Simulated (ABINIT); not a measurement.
# BaTe (Fm-3m): G0W0 with ABINIT, start to end, part 3 of 3

How does a plane-wave GW calculation on BaTe (Fm-3m) run from the first input to the gap?

ABINIT 10.8.3; PBE and many-body steps on it, plane waves. Known limits of the many-body steps: not at the basis limit; screening head approximate; coarse k mesh.

So far. Step 4 (Empty states on the mesh, 2×2×2 mesh, 126 bands): On this mesh the gap is 1.261 eV. Step 5 (Screening, 2×2×2 mesh, 116 bands, screening to 98 eV): Local fields lower ε∞ by 18 %. On a Γ-centred mesh this coarse the value itself is usually too large, while a short band sum pulls it down.

The database entry behind the starting cell differs from later determinations by our own check (about 0.2 % short), so it need not match the best structure at ambient conditions.

## (6) Self-energy, 2×2×2 mesh, 116 bands, screening to 98 eV

The self-energy is evaluated for the states that the input lists, and the levels follow from it, in one-shot runs by the linearised quasiparticle equation.

This step: G0W0 on PBE with spin-orbit coupling, plane waves, norm-conserving pseudopotentials.

run.abi

```
acell 3*1.0 Angstrom
rprim 
  -0.000000000000 3.493000000000 3.493000000000
  3.493000000000 -0.000000000000 3.493000000000
  3.493000000000 3.493000000000 -0.000000000000
ntypat 2
znucl 56 52
natom 2
typat 1 2
xred 
  0.000000000000 0.000000000000 0.000000000000
  0.500000000000 0.500000000000 0.500000000000
pp_dirpath "pseudos"
pseudos "Ba.upf, Te.upf"
ecut 39
nspinor 2
ngkpt 2 2 2
nshiftk 1
shiftk 0 0 0
kptopt 1
chksymbreak 0
istwfk *1
occopt 1
irdwfk 1
optdriver 4
nband 116
gwcalctyp 0
ecutsigx 39
symsigma 0
nkptgw 2
kptgw 
  0.0000000000 0.0000000000 0.0000000000
  0.5000000000 0.5000000000 0.0000000000
bdgw 
  31 38
  31 38
ecuteps 3.6
irdscr 1
ppmodel 1
indata_prefix "in"
outdata_prefix "out"
tmpdata_prefix "tmp"
```

Run with:

```sh
$ OMP_NUM_THREADS=1 mpirun -n 4 abinit run.abi > log
```

Numbers of over 12 decimals in the logs are rounded to 6 here.

Output:

```text
.Version 10.8.3 of ABINIT. v10.8.2 released Aug 2026.

 Symmetries : space group Fm -3 m (#225); Bravais cF (face-center cubic)
[... echo of the input left out ...]
== DATASET  1 ==================================================================
-   mpi_nproc: 4, omp_nthreads: 1 (-1 if OMP is not activated)

--- !DatasetInfo
iteration_state: {dtset: 1, }
dimensions: {natom: 2, nkpt: 3, mband: 116, nsppol: 1, nspinor: 2, nspden: 1, mpw: 6735, }
cutoff_energies: {ecut:  39.0, pawecutdg:  -1.0, }
electrons: {nelect:   3.40000000E+01, charge:   0.00000000E+00, occopt:   1.00000000E+00, tsmear:   1.00000000E-02, }

 SIGMA: Calculation of the GW corrections

 Based on a program developped by R.W. Godby, V. Olevano, G. Onida, and L. Reining.
 Incorporated in ABINIT by V. Olevano, G.-M. Rignanese, and M. Torrent.
.Using double precision arithmetic ; gwpc =  8

[... cell and pseudopotentials left out ...]
--------------------------------------------------------------------------------

 ==== K-mesh for the wavefunctions ====
 Number of points in the irreducible wedge :     3
[... list of points left out ...]
 Together with 48 symmetry operations and time-reversal symmetry
 yields     8 points in the full Brillouin Zone.

 ==== Q-mesh for screening function ====
 Number of points in the irreducible wedge :     3
[... list of points left out ...]
 Together with 48 symmetry operations and time-reversal symmetry
 yields     8 points in the full Brillouin Zone.

 vcoul_init : cutoff-mode = AUXILIARY_FUNCTION
 q-points for optical limit:   1
     1)      0.000010    0.000020    0.000030
 setmesh: FFT mesh size selected  =    54x   54x   54
          total number of points  =       157464

 Number of electrons calculated from density =   34.0000; Expected =   34.0000
 average of density, n =  0.059109
 r_s =    1.5925
 omega_plasma =   23.4522 [eV]

 === KS Band Gaps ===
  >>>> For spin  1
   Minimum direct gap =   1.6297 [eV], located at k-point      :   0.5000  0.5000  0.0000
   Fundamental gap    =   1.2607 [eV], Top of valence bands at :   0.0000  0.0000  0.0000
                                       Bottom of conduction at :   0.5000  0.5000  0.0000
 SIGMA fundamental parameters:
 PLASMON POLE MODEL  1
 number of plane-waves for SigmaX                 6735
 number of plane-waves for SigmaC and W            169
 number of plane-waves for wavefunctions          6735
 number of bands                                   116
 number of independent spin polarizations            1
 number of spinorial components                      2
 number of k-points in IBZ                           3
 number of q-points in IBZ                           3
 number of symmetry operations                      48
 number of k-points in BZ                            8
 number of q-points in BZ                            8
 number of frequencies for dSigma/dE                 9
 frequency step for dSigma/dE [eV]                0.25
 number of omega for Sigma on real axis              0
 max omega for Sigma on real axis  [eV]           0.00
 zcut for avoiding poles [eV]                     0.10

 EPSILON^-1 parameters (SCR file):
 dimension of the eps^-1 matrix on file            169
 dimension of the eps^-1 matrix used               169
 number of plane-waves for wavefunctions          6735
 number of bands                                   116
 number of q-points in IBZ                           3
 number of frequencies                               2
 number of real frequencies                          1
 number of imag frequencies                          1

 matrix elements of self-energy operator (all in [eV])

 Perturbative Calculation

--- !SelfEnergy_ee
iteration_state: {dtset: 1, }
kpoint     : [   0.000,    0.000,    0.000, ]
spin       : 1
KS_gap     :    2.655
QP_gap     :    3.372
Delta_QP_KS:    0.716
data: !SigmaeeData |
     Band     E0 <VxcDFT>   SigX SigC(E0)      Z dSigC/dE  Sig(E)    E-E0       E
       31   4.935 -12.292 -14.296   2.035   0.811  -0.233 -12.267   0.026   4.960
       32   4.935 -12.292 -14.300   2.035   0.811  -0.233 -12.270   0.023   4.957
       33   4.935 -12.292 -14.290   2.032   0.811  -0.233 -12.265   0.028   4.962
       34   4.935 -12.292 -14.297   2.034   0.811  -0.233 -12.268   0.024   4.959
       35   7.590  -8.520  -4.160  -3.449   0.813  -0.231  -7.779   0.740   8.330
       36   7.590  -8.520  -4.161  -3.448   0.812  -0.231  -7.780   0.740   8.330
       37   7.590  -8.520  -4.163  -3.446   0.812  -0.231  -7.780   0.739   8.330
       38   7.590  -8.520  -4.160  -3.449   0.813  -0.231  -7.780   0.740   8.330

--- !SelfEnergy_ee
iteration_state: {dtset: 1, }
kpoint     : [   0.500,    0.500,    0.000, ]
spin       : 1
KS_gap     :    1.630
QP_gap     :    2.162
Delta_QP_KS:    0.532
data: !SigmaeeData |
     Band     E0 <VxcDFT>   SigX SigC(E0)      Z dSigC/dE  Sig(E)    E-E0       E
       31   4.051 -11.757 -13.937   2.080   0.818  -0.223 -11.839  -0.082   3.970
       32   4.051 -11.757 -13.937   2.080   0.818  -0.223 -11.839  -0.082   3.970
       33   4.566 -11.939 -14.005   2.008   0.813  -0.230 -11.986  -0.047   4.519
       34   4.566 -11.939 -14.005   2.007   0.813  -0.230 -11.986  -0.047   4.518
       35   6.195  -7.590  -3.748  -3.251   0.819  -0.222  -7.106   0.484   6.680
       36   6.195  -7.590  -3.748  -3.251   0.819  -0.222  -7.106   0.484   6.680
       37   9.136 -10.516  -5.723  -3.391   0.809  -0.237  -9.382   1.133  10.269
       38   9.136 -10.516  -5.723  -3.391   0.809  -0.237  -9.382   1.133  10.270

== END DATASET(S) ==============================================================
================================================================================

 -outvars: echo values of variables after computation  --------
           etotal      0.0000000000E+00
            nband         116
             nkpt           3
          spgroup         225
 [... the other variables as echoed above ...]

 Calculation completed.
```

The job ended after 29 s (4 MPI ranks of Intel Xeon Platinum 8375C at 2.90GHz (Ice Lake), shared host; peak memory 1.6 GiB).

This step gave:

* G0W0 gap on the points computed: 1.718 eV
* starting gap on the mesh: 1.261 eV
* k of the valence top: 0, 0, 0
* k of the conduction bottom: 0.5, 0.5, 0
* Z at the valence top: 0.811
* Z at the conduction bottom: 0.819
* least direct G0W0 gap on the computed points: 2.161 eV

The gap on the mesh goes from 1.26 eV to 1.72 eV, a correction of +0.46 eV.

Limits: finite bands, cutoff and mesh; screening head approximate; coarse k mesh. v1 is the top filled band, c1 the lowest empty one. Levels before and after the correction, in eV, zero at the valence-band top of each column:

```tsv
	conduction bottom	valence top
Kohn-Sham	1.26	0.00
G0W0	1.72	0.00
```

```tsv
	level	energy (eV)
Kohn-Sham	Γ v3	0.000
Kohn-Sham	Γ v2-v1	0.000
Kohn-Sham	Γ c1-c3	2.655
Kohn-Sham	(0.5 0.5 0) v3	-0.883
Kohn-Sham	(0.5 0.5 0) v2-v1	-0.369
Kohn-Sham	(0.5 0.5 0) c1-c2	1.261
Kohn-Sham	(0.5 0.5 0) c3	4.201
G0W0	Γ v3	-0.005
G0W0	Γ v2-v1	0.000
G0W0	Γ c1-c3	3.368
G0W0	(0.5 0.5 0) v3	-0.992
G0W0	(0.5 0.5 0) v2-v1	-0.443
G0W0	(0.5 0.5 0) c1-c2	1.718
G0W0	(0.5 0.5 0) c3	5.307
```

## (7) Where the time went

Times are wall times on the hardware named with each run, good to a factor of about two.

```tsv
step	time	share	memory (GiB)
ground state	74 s	23 %	0.52
bands along the symmetry lines	2 min	37 %	0.64
empty states on the mesh	81 s	25 %	0.4
screening	19 s	6 %	1.5
self-energy	29 s	9 %	1.6
```

## (8) What came out

```
PBE gap              : 1.26 eV, indirect
G0W0 gap on the mesh : 1.72 eV
GW settings          : 2×2×2 mesh, 116 bands, screening to 98 eV, Godby-Needs plasmon pole
known limits         : not at the basis limit; screening head approximate; coarse k mesh
```

In words: G0W0 moves the gap on the mesh from 1.26 eV to 1.72 eV (+0.46 eV), with Z of 0.81 and 0.82 at the edges. Local fields lower the RPA ε∞ on this mesh from 16.03 to 13.20; a Γ-centred mesh this coarse tends to raise both, most where the direct gap is narrow, while a short band sum lowers them. Only 2 of the mesh's irreducible points were corrected, so a valley elsewhere could overtake. Bands and cutoff are finite, so the gap is not at the basis limit. The miss can reach some tenths of an eV and take either sign; the mesh is an error of its own. In the G0W0 run levels were corrected at 2 k points alone, so a gap called «on the mesh» is the least over those, and an edge elsewhere would be missed. The 2×2×2 mesh is coarse for this cell, which bears on the long-range parts of exchange and screening. The long-wavelength limit of the screening leaves out the non-local commutator, which shifts ε∞.

[Paths, hosts, dates, memory and timing lines, banners, echoed tables and standing remarks are left out of the program output.]

[Logs are printed without paths, hosts, clocks, repeated set-up lines and the standing remarks that a program may print on its own settings, such as how far it seeks lower states.]

[Runs of the session that timed out or met a known fault of the program may be left out.]

[Hosts, paths, dates, database ids (printed as entryN), source tags and the programs' standing remarks are cut or masked in the printed files.]

[G0W0 gaps are taken among the corrected bands and points alone; a level outside them can change the order at an edge.]

[Where the unnamed code stands beside ABINIT at settings called matched, ABINIT's density can come from a denser mesh and the files from another edition; pairs whose starting gaps differed by over 0.03 eV were left out, so agreement reads better than it is.]
